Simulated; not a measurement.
**LaTiO3 (Pm-3m): a soft mode frozen in**

Aim: this structure of LaTiO3 (Pm-3m) is to be tested for unstable modes, and one is followed downhill.

Method: DFT PBEsol, scalar-relativistic, plane waves, PAW; PAW set soft_1.

Most raw output is cut from this account.

## (1) The structure

Symmetry: Pm-3m, No. 221, cubic system. The conventional cell has a = 3.906 Å, b = 3.906 Å, c = 3.906 Å, α = 90.00°, β = 90.00°, γ = 90.00°. La has 12 O at 2.76 Å nearest. Nearest to Ti lie 6 O at 1.95 Å. Nearest to O lie 2 Ti at 1.95 Å and 4 La at 2.76 Å. Farther neighbours and most contacts between anions are not listed.

## (2) The dispersion

The cell comes from relaxations at this level that are not shown. Stability and thermal properties need the whole zone. Linear response on a 4×4×4 q mesh gives force constants as far as a supercell of that size would.

Contents of input.yaml:

```yaml
crystal:
  lattice:
    - [3.9058191883, 0.0, 0.0]
    - [0.0, 3.9058191883, 0.0]
    - [0.0, 0.0, 3.9058191883]
  atoms:
    - { symbol: La, position: [0.0, 0.0, 0.0] }
    - { symbol: Ti, position: [0.5, 0.5, 0.5] }
    - { symbol: O, position: [0.5, 0.5, 0.0] }
    - { symbol: O, position: [0.0, 0.5, 0.5] }
    - { symbol: O, position: [0.5, 0.0, 0.5] }
kpoints:
  mp_grid: { grid: [12, 12, 12] }
hamiltonian:
  xc: pbesol
  pseudopotentials: { kind: paw, paw: { folder: soft_1 }, xc_functional: pbe }
scf:
  occupations: { method: methfessel_paxton, width: 0.2 }
output:
  eigenvalues: true
phonons:
  method: dfpt
  qmesh: [4, 4, 4]
  temperatures: { t_max: 1000, t_step: 50 }
  qpath:
    path:
      - [[0.0, 0.0, 0.0], [0.0, 0.5, 0.0], [0.5, 0.5, 0.0], [0.0, 0.0, 0.0], [0.5, 0.5, 0.5], [0.0, 0.5, 0.0]]
      - [[0.5, 0.5, 0.5], [0.5, 0.5, 0.0]]
    npoints: 10
```

Started as:

```sh
$ dft run input.yaml --threads 4 --pin off --max-ram 10240MiB --backend cpu --events-out ev --progress --plain --runs-dir out
```

Run time: 24 min. Hardware: 4 threads of Intel Xeon 6975P-C (Granite Rapids), shared host; peak memory 6.8 GiB.

This run has no spin polarisation, although Ti can carry a moment.

This step gave:

| Quantity | Value |
| --- | --- |
| volume per atom | 11.92 Å³ |
| gap on the k-mesh | 0 eV |
| sum-rule residual before enforcement | 8.67e-5 eV/Å² |
| lowest frequency on the path | -145.6 cm⁻¹ |
| point group | m-3m |
| highest frequency on the path or at a solved wavevector | 765.7 cm⁻¹ |
| highest optical mode at the zone centre (no LO-TO term) | 638.0 cm⁻¹ |
| lowest optical zone-centre mode | 74.64 cm⁻¹ |
| lowest mode on the q mesh (acoustic modes at Γ apart) | -145.6 cm⁻¹ |

Frequencies (cm⁻¹) solved at each irreducible wavevector; negative means imaginary. Frequencies by wavevector, by row:

| q in reciprocal lattice units | star | mode 1 | mode 2 | mode 3 | mode 4 | mode 13 | mode 14 | mode 15 |
| --- | --- | --- | --- | --- | --- | --- | --- | --- |
| 0 0 0 | 1 | 0 | 0 | 0 | 74.6 | 638 | 638 | 638 |
| 0 0 0.25 | 6 | 41.3 | 41.3 | 97.9 | 97.9 | 632.7 | 632.7 | 652.6 |
| 0 0 -0.5 | 3 | 46.5 | 46.5 | 143.2 | 144.2 | 627 | 627 | 662.9 |
| 0 0.25 0.25 | 12 | 43.5 | 72 | 97 | 130.5 | 627.8 | 639.3 | 667.5 |
| 0 0.25 -0.5 | 12 | 43.9 | 64.5 | 90.4 | 114.9 | 622.1 | 636.9 | 692.3 |
| 0 -0.5 -0.5 | 3 | -133.1 | 46.2 | 90.8 | 90.8 | 617.1 | 639.5 | 716 |
| 0.25 0.25 0.25 | 8 | 69.5 | 69.5 | 86.5 | 137.1 | 640.4 | 640.4 | 682.7 |
| 0.25 0.25 -0.5 | 12 | 55.2 | 67.7 | 71.7 | 100.7 | 639.2 | 647.7 | 712.7 |
| 0.25 -0.5 -0.5 | 6 | -140.9 | 71.5 | 82.3 | 82.3 | 650.4 | 651.3 | 740 |
| -0.5 -0.5 -0.5 | 1 | -145.6 | -145.6 | -145.6 | 89.2 | 661.9 | 661.9 | 765.7 |

Interpolated from a 4×4×4 q mesh. Phonon branches along the path, in cm⁻¹:

| point | branch 1 | branch 2 | branch 3 | branch 4 | branch 12 | branch 13 | branch 14 | branch 15 |
| --- | --- | --- | --- | --- | --- | --- | --- | --- |
| Γ | 0 | 0 | 0 | 75 | 370 | 638 | 638 | 638 |
| halfway | 41 | 41 | 98 | 98 | 404 | 633 | 633 | 653 |
| X | 46 | 46 | 143 | 144 | 452 | 627 | 627 | 663 |
| halfway | 44 | 64 | 90 | 115 | 443 | 622 | 637 | 692 |
| M | -133 | 46 | 91 | 91 | 420 | 617 | 640 | 716 |
| halfway | 44 | 72 | 97 | 130 | 406 | 628 | 639 | 668 |
| Γ | 0 | 0 | 0 | 75 | 370 | 638 | 638 | 638 |
| halfway | 70 | 70 | 86 | 137 | 404 | 640 | 640 | 683 |
| R | -146 | -146 | -146 | 89 | 397 | 662 | 662 | 766 |
| halfway | 55 | 68 | 72 | 101 | 435 | 639 | 648 | 713 |
| X | 46 | 46 | 143 | 144 | 452 | 627 | 627 | 663 |
| jump to R | -146 | -146 | -146 | 89 | 397 | 662 | 662 | 766 |
| halfway | -141 | 72 | 82 | 82 | 414 | 650 | 651 | 740 |
| M | -133 | 46 | 91 | 91 | 420 | 617 | 640 | 716 |

Symmetry leaves 10 wavevectors to solve. The lowest mode among them, the acoustic zeros apart, lies at q = (-0.5, -0.5, -0.5) and is imaginary, 145.6i cm⁻¹, so the energy falls along it.

## (3) The mode frozen in, largest atomic shift 0 Å

The mode followed lies at q = (-0.5, -0.5, -0.5) with frequency 145.6i cm⁻¹ and is 3-fold degenerate, the softest among the wavevectors solved. At small amplitude the distorted cell has space group no. 167 by a symmetry search on the positions. The undistorted cell that holds it gives the zero of energy on the same k mesh.

System of this step: LaTiO3. Symmetry: Pm-3m, No. 221, cubic system. The conventional cell has a = 3.906 Å, b = 3.906 Å, c = 3.906 Å, α = 90.00°, β = 90.00°, γ = 90.00°. Nearest to La lie 12 O at 2.76 Å. Nearest to Ti lie 6 O at 1.95 Å. O has 2 Ti at 1.95 Å and 4 La at 2.76 Å nearest. Farther neighbours and most contacts between anions are not listed.

Contents of input.yaml:

```yaml
crystal:
  lattice:
    - [3.9058191883, 3.9058191883, 0.0]
    - [3.9058191883, 0.0, 3.9058191883]
    - [3.9058191883, 0.0, -3.9058191883]
  atoms:
    - { symbol: La, position: [0.0, 0.0, 0.0] }
    - { symbol: La, position: [0.0, 0.5, 0.5] }
    - { symbol: Ti, position: [0.5, 0.25, 0.75] }
    - { symbol: Ti, position: [0.5, 0.75, 0.25] }
    - { symbol: O, position: [0.5, 0.0, 1.0] }
    - { symbol: O, position: [0.5, 0.5, 0.5] }
    - { symbol: O, position: [0.5, 0.5, 0.0] }
    - { symbol: O, position: [0.5, 0.0, 0.5] }
    - { symbol: O, position: [0.0, 0.0, 0.5] }
    - { symbol: O, position: [0.0, 0.5, 0.0] }
kpoints:
  mp_grid: { grid: [10, 10, 10] }
hamiltonian:
  xc: pbesol
  pseudopotentials: { kind: paw, paw: { folder: soft_1 }, xc_functional: pbe }
scf:
  occupations: { method: methfessel_paxton, width: 0.2 }
output:
  forces: true
  stress: true
  eigenvalues: true
```

The job ended after 3.3 s (4 threads; peak memory 0.72 GiB).

Numbers from this step:

```yaml
pressure: 0.02475 GPa
energy_from_the_undistorted_cell: 0 meV/atom
```

The run ends at a pressure of 0.02 GPa.

## (4) The mode frozen in, largest atomic shift 0.32 Å

The atoms are moved along the unstable eigenvector, the largest shift by 0.32 Å, with the cell fixed.

input.yaml, the sections that differ from step 3:

```yaml
crystal:
  lattice:
    - [3.9058191883, 3.9058191883, 0.0]
    - [3.9058191883, 0.0, 3.9058191883]
    - [3.9058191883, 0.0, -3.9058191883]
  atoms:
    - { symbol: La, position: [0.0, 0.0, 0.0] }
    - { symbol: La, position: [0.0, 0.5, 0.5] }
    - { symbol: Ti, position: [0.5, 0.25, 0.75] }
    - { symbol: Ti, position: [0.5, 0.75, 0.25] }
    - { symbol: O, position: [0.4420674232, 0.0, 1.0] }
    - { symbol: O, position: [0.5579325768, 0.5, 0.5] }
    - { symbol: O, position: [0.5579325768, 0.4420674232, 0.0] }
    - { symbol: O, position: [0.4420674232, 0.0579325768, 0.5] }
    - { symbol: O, position: [0.0, -0.0579325768, 0.5] }
    - { symbol: O, position: [0.0, 0.5579325768, 0.0] }
# kpoints, hamiltonian, scf, output: as in step 3
```

It took 9.5 s on 4 threads; peak memory 0.99 GiB.

This step gave:

```
pressure                         : 1.262 GPa
energy from the undistorted cell : -19.45 meV/atom
```

The energy, extrapolated to zero smearing, is -19.45 meV/atom against the undistorted cell.

The run ends at a pressure of 1.26 GPa, with forces up to 0.041 eV/Å.

## (5) Energy along the mode, all amplitudes (two of the runs are shown above)

An imaginary frequency means negative curvature, so the energy should fall and then rise again as anharmonic terms take over.

This step gave:

* depth at the lowest point sampled: 19.45 meV/atom
* largest atomic shift at that point: 0.32 Å

Energy from the parent against largest atomic shift:

| largest atomic shift (Å) | energy from the parent (meV/atom) |
| --- | --- |
| 0.000 | 0 |
| 0.040 | -0.597 |
| 0.080 | -2.34 |
| 0.140 | -6.81 |
| 0.220 | -14.6 |
| 0.320 | -19.4 |
| 0.450 | 8.93 |

Displacement at unit largest shift by atom:

| atom | x (Å) | y (Å) | z (Å) | size |
| --- | --- | --- | --- | --- |
| La1 | 0.000 | 0.000 | 0.000 | 0.000 |
| La2 | 0.000 | 0.000 | 0.000 | 0.000 |
| Ti3 | 0.000 | 0.000 | 0.000 | 0.000 |
| Ti4 | 0.000 | 0.000 | 0.000 | 0.000 |
| O5 | -0.707 | -0.707 | 0.000 | 1.000 |
| O6 | 0.707 | 0.707 | 0.000 | 1.000 |
| O7 | 0.000 | 0.707 | -0.707 | 1.000 |
| O8 | 0.000 | -0.707 | 0.707 | 1.000 |
| O9 | -0.707 | 0.000 | -0.707 | 1.000 |
| O10 | 0.707 | 0.000 | 0.707 | 1.000 |

The lowest of the steps tried is at 0.32 Å, 19.4 meV/atom below the parent; the bottom of the well need not coincide with a step.

## (6) Relaxing from the distorted cell

Starting from the lowest point found, all atoms and the cell are let go, so that strain and other modes of the same symmetry can join in.

input.yaml, as its differences from that of step 4:

```diff
@@ -27 +27,10 @@
   eigenvalues: true
+  write_density: true
+  write_potential: true
+  elf: true
+  volumetric_format: npy
+relax:
+  adjacent_minimum: "off"
+  f_tol: 0.002
+  max_steps: 120
+  cell: { stress_tol: 0.03 }
```

Run time: 62 s. Hardware: 4 threads; peak memory 1 GiB; 4 min of CPU time.

Relaxation path:

| step | energy less that of the first step (eV) | largest force component (eV/Å) | pressure (GPa) | volume (Å³) |
| --- | --- | --- | --- | --- |
| 1 | 0.0000 | 0.0292 | 1.26 | 119.17 |
| 2 | -0.0127 | 0.0084 | -0.17 | 119.82 |
| 3 | -0.0131 | 0.0037 | 0.03 | 119.71 |
| 4 | -0.0130 | 0.0043 | -0.05 | 119.78 |
| 5 | -0.0131 | 0.0001 | 0.00 | 119.74 |
| 6* | -0.0149 | 0.0001 | 0.03 | 119.74 |
| 7 | -0.0150 | 0.0001 | 0.02 | 119.74 |
| 8 | -0.0149 | 0.0000 | 0.00 | 119.75 |
| 9* | -0.0150 | 0.0000 | 0.00 | 119.75 |

Relaxation steps marked * repeat the geometry before them on a plane-wave basis chosen anew for their cell, so energy and pressure can jump there. Relaxation step 4 was tried and not accepted.

Forces are held to the 12 operations that the run works with; a distortion that breaks them can't arise in this run.

| conventional cell, symmetrised | before | after | change |
| --- | --- | --- | --- |
| a (Å) | 5.524 | 5.569 | +0.8 % |
| b (Å) | 5.524 | 5.569 | +0.8 % |
| c (Å) | 13.530 | 13.374 | -1.2 % |
| volume (Å³/atom) | 11.92 | 11.98 | +0.5 % |

Numbers from this step:

| Property | Result |
| --- | --- |
| pressure | 0.001051 GPa |
| volume per atom | 11.98 Å³ |

ELF in the ac plane of the conventional cell at fractional y = 0.000, with atoms of La and Ti and O within 0.2 Å of it. It is the smooth field of the valence electrons, not physical close to the nuclei.

Values, 24 rows by 15 columns, each cell a mean:
```
0.69 0.57 0.25 0.39 0.56 0.49 0.26 0.07 0.03 0.05 0.10 0.13 0.14 0.45 0.69
0.27 0.21 0.46 0.76 0.80 0.76 0.48 0.14 0.05 0.08 0.22 0.34 0.25 0.15 0.23
0.08 0.20 0.54 0.76 0.79 0.72 0.42 0.13 0.06 0.08 0.18 0.29 0.25 0.14 0.09
0.31 0.22 0.19 0.34 0.44 0.31 0.14 0.14 0.18 0.16 0.10 0.08 0.08 0.15 0.28
0.76 0.76 0.55 0.18 0.07 0.13 0.37 0.62 0.71 0.67 0.44 0.13 0.30 0.66 0.76
0.22 0.62 0.82 0.44 0.08 0.31 0.71 0.74 0.54 0.70 0.70 0.29 0.56 0.71 0.34
0.41 0.71 0.79 0.38 0.07 0.26 0.65 0.77 0.67 0.75 0.66 0.25 0.51 0.74 0.50
0.73 0.64 0.38 0.14 0.11 0.12 0.23 0.46 0.57 0.52 0.30 0.09 0.19 0.51 0.70
0.16 0.14 0.27 0.51 0.60 0.46 0.21 0.10 0.10 0.09 0.09 0.11 0.11 0.10 0.14
0.09 0.20 0.58 0.79 0.80 0.75 0.48 0.15 0.06 0.08 0.21 0.34 0.30 0.16 0.10
0.45 0.28 0.36 0.71 0.78 0.71 0.44 0.14 0.05 0.06 0.18 0.28 0.21 0.21 0.40
0.66 0.65 0.28 0.24 0.38 0.34 0.18 0.06 0.04 0.07 0.11 0.11 0.15 0.54 0.70
0.70 0.60 0.24 0.12 0.12 0.07 0.04 0.05 0.17 0.40 0.55 0.50 0.25 0.41 0.67
0.27 0.18 0.20 0.33 0.29 0.12 0.05 0.09 0.32 0.66 0.79 0.79 0.64 0.26 0.23
0.08 0.11 0.21 0.29 0.23 0.10 0.06 0.09 0.27 0.61 0.78 0.79 0.68 0.32 0.10
0.31 0.21 0.10 0.07 0.08 0.13 0.18 0.16 0.13 0.23 0.40 0.41 0.24 0.19 0.28
0.76 0.73 0.48 0.14 0.28 0.59 0.71 0.68 0.49 0.22 0.08 0.10 0.38 0.70 0.77
0.21 0.58 0.72 0.32 0.52 0.76 0.57 0.64 0.77 0.51 0.12 0.21 0.72 0.77 0.36
0.40 0.67 0.69 0.27 0.47 0.76 0.69 0.72 0.75 0.45 0.10 0.18 0.66 0.80 0.52
0.73 0.62 0.33 0.09 0.18 0.43 0.57 0.53 0.33 0.14 0.11 0.12 0.25 0.54 0.71
0.16 0.12 0.09 0.12 0.10 0.09 0.10 0.10 0.14 0.35 0.57 0.58 0.38 0.18 0.15
0.09 0.11 0.23 0.34 0.29 0.13 0.06 0.09 0.30 0.67 0.80 0.80 0.71 0.36 0.11
0.45 0.28 0.16 0.26 0.25 0.11 0.05 0.07 0.28 0.63 0.77 0.76 0.52 0.25 0.39
0.67 0.67 0.29 0.10 0.12 0.09 0.05 0.04 0.10 0.27 0.38 0.33 0.20 0.51 0.69
```
Columns run along a (5.6 Å), rows up along c (13.4 Å), edges of the conventional cell, whose origin can differ from the input's. Atoms in or near the plane, at fractional coordinates: La at (0.00, 0.75), La at (0.00, 0.25), Ti at (0.00, 0.50), Ti at (0.00, 0.00), O at (0.44, 0.25), O at (0.56, 0.75).

Valence density in the ac plane of the conventional cell at fractional y = 0.000, with atoms of La and Ti and O within 0.2 Å of it. It is the smooth field of the valence electrons, not physical close to the nuclei.

Ten steps, logarithmic in the rise over the least value, from '0' (0.07 × 1e0 e/Å³) to '9' (9.49 × 1e0 e/Å³), each cell a mean:
```
974333100001268
434565310012224
113565310011111
221222111100012
553101245431245
665201479853456
665201478742456
543101134321234
112333111000111
123565310011211
654565310011236
984322100011379
974110001233368
432210002466434
111110012455421
221001111122222
553124553101245
665347986201466
665336885201456
542112332101234
111000011233211
111210012466421
642210002455446
984210000122379
```
Columns run along a (5.6 Å), rows up along c (13.4 Å), edges of the conventional cell, whose origin can differ from the input's. Atoms in or near the plane, at fractional coordinates: La at (0.00, 0.75), La at (0.00, 0.25), Ti at (0.00, 0.50), Ti at (0.00, 0.00), O at (0.44, 0.25), O at (0.56, 0.75).

Electrostatic potential energy in the ac plane of the conventional cell at fractional y = 0.000, with atoms of La and Ti and O within 0.2 Å of it. With pseudopotentials it is smooth inside the atoms' cores, unlike the true potential.

Ten even steps from '_' (-28 eV) to '@' (16 eV), each cell a mean:
```
__..++%%@@@@@@@@@@@@@@@@##--__
++##%%++--**@@@@@@@@@@@@@@%%**
@@@@@@##++##@@@@@@@@@@@@@@@@@@
##%%@@@@@@@@@@@@@@@@@@@@@@%%%%
..--**%%@@@@@@%%##%%@@@@##==::
++..::##@@@@%%::__..##%%++__--
--__--##@@@@@@--..--%%%%++....
--++##@@@@@@@@@@%%@@@@@@%%**==
%%@@@@@@@@@@@@@@@@@@@@@@@@@@%%
%%@@@@**--**@@@@@@@@@@@@@@@@@@
--++####++##@@@@@@@@@@@@%%**==
____++%%@@@@@@@@@@@@@@@@##::__
__..++@@@@@@@@@@@@@@@@@@##--__
++##%%@@@@@@@@@@@@%%====%%##**
@@@@@@@@@@@@@@@@@@%%****@@@@@@
##%%@@@@@@@@@@@@@@@@@@@@@@%%%%
..--**%%@@@@####@@@@@@@@##==::
++..::##%%--____++@@@@%%++__--
--__--##@@++..::##@@@@%%++....
--++##@@@@@@@@@@@@@@@@@@%%**==
%%@@@@@@@@@@@@@@@@@@@@@@@@@@%%
%%@@@@@@@@@@@@@@@@%%====%%@@@@
--++%%@@@@@@@@@@@@@@****%%**==
____++%%@@@@@@@@@@@@@@@@##::__
```
Columns run along a (5.6 Å; values clipped at the 3rd and 97th percentile), rows up along c (13.4 Å), edges of the conventional cell, whose origin can differ from the input's. Atoms in or near the plane, at fractional coordinates: La at (0.00, 0.75), La at (0.00, 0.25), Ti at (0.00, 0.50), Ti at (0.00, 0.00), O at (0.44, 0.25), O at (0.56, 0.75).

The distorted start has space group R-3c; the relaxation ends in R-3c.

## (7) The new phase in its own primitive cell

The relaxed structure is symmetrised, reduced to its primitive cell and relaxed tightly, as its phonons need.

Contents of input.yaml:

```yaml
crystal:
  lattice:
    - [2.7847414224, 1.6077712099, 4.4578856204]
    - [-2.7847414224, 1.6077712099, 4.4578856204]
    - [0.0, -3.2155424197, 4.4578856204]
  atoms:
    - { symbol: La, position: [0.75, 0.75, 0.75] }
    - { symbol: La, position: [0.25, 0.25, 0.25] }
    - { symbol: Ti, position: [0.5, 0.5, 0.5] }
    - { symbol: Ti, position: [0.0, 0.0, 0.0] }
    - { symbol: O, position: [0.1919684938, 0.75, 0.3080315062] }
    - { symbol: O, position: [0.8080315062, 0.25, 0.6919684938] }
    - { symbol: O, position: [0.75, 0.3080315062, 0.1919684938] }
    - { symbol: O, position: [0.25, 0.6919684938, 0.8080315062] }
    - { symbol: O, position: [0.6919684938, 0.8080315062, 0.25] }
    - { symbol: O, position: [0.3080315062, 0.1919684938, 0.75] }
kpoints:
  mp_grid: { grid: [9, 9, 9] }
hamiltonian:
  xc: pbesol
  pseudopotentials: { kind: paw, paw: { folder: soft_1 }, xc_functional: pbe }
scf:
  occupations: { method: methfessel_paxton, width: 0.2 }
output:
  forces: true
  stress: true
  eigenvalues: true
relax:
  adjacent_minimum: "off"
  f_tol: 0.001
  max_steps: 60
  cell: { stress_tol: 0.01 }
```

Wall time 11 s (4 threads); peak memory 0.91 GiB.

Little changed from the start: no atom moved by 0.005 Å and no cell edge by 0.1 %.

This step gave:

| Quantity | Value |
| --- | --- |
| pressure | -0.001976 GPa |

The largest force component left is 0.37 meV/Å and the pressure is -0.002 GPa, within the tolerances set. The cell now holds 11.98 Å³/atom.

## (8) Modes of the new phase, k-mesh 9×9×9

A relaxed structure may still be a saddle point, so its zone-centre modes are computed. No field response is asked, since the mesh shows no gap.

input.yaml, as its differences from that of step 7:

```diff
@@ -24,9 +24,4 @@
 output:
-  forces: true
-  stress: true
   eigenvalues: true
-relax:
-  adjacent_minimum: "off"
-  f_tol: 0.001
-  max_steps: 60
-  cell: { stress_tol: 0.01 }
+phonons:
+  method: dfpt
```

The job ended after 3 min (4 threads; peak memory 7.1 GiB).

The run was cut off at the time limit after its SCF cycle had converged; no result of it is taken.

The program's message: “Warning:”

## (9) Summary of results

```
unstable mode of the parent                                                      : q = (-0.5, -0.5, -0.5), 146i cm⁻¹
depth at the lowest point sampled                                                : 19.4 meV/atom
largest atomic shift at that point                                               : 0.32 Å
space group reached (within 0.01 Å)                                              : R-3c
energy gained over the parent (first relaxation, on the mesh of the frozen mode) : 21.0 meV/atom
volume per atom, phase reached                                                   : 12.0 Å³
```

In words: Along this mode the structure falls into R-3c, 21.0 meV/atom below the parent. At the parent's cell the well is 19.45 meV/atom deep on the steps tried, with its lowest point at a shift of 0.32 Å. Relaxing atoms and cell changes the gain by +1.51 meV/atom against the lowest step (energies at zero smearing). The modes of the phase reached were not computed on this path. Of the 2 patterns followed to their end from this parent, this one ends 0.831 meV/atom above the lowest, I4/mcm. Another end point lies within 1 meV/atom; how such a difference moves with mesh and cutoff was not tested. Each path keeps the symmetry of its pattern, so a lower phase may lie along a pattern not tried. With no gap, or one that is small against the smearing, the frequencies hang on the k mesh and the smearing, most of all near Kohn anomalies. The phonon runs are without spin polarisation, although the cell has an odd electron count. Spin-orbit coupling is left out, which can matter for the heavy elements here. The PAW files were made for PBE and serve the other functionals too. A phonon run warned that its eigensolver left some bands unconverged in a pass.

[Logs are printed without paths, hosts, clocks, repeated set-up lines and the standing remarks that a program may print on its own settings, such as how far it seeks lower states.]

[Hosts, paths, dates, database ids (printed as entryN), source tags and the programs' standing remarks are cut or masked in the printed files.]
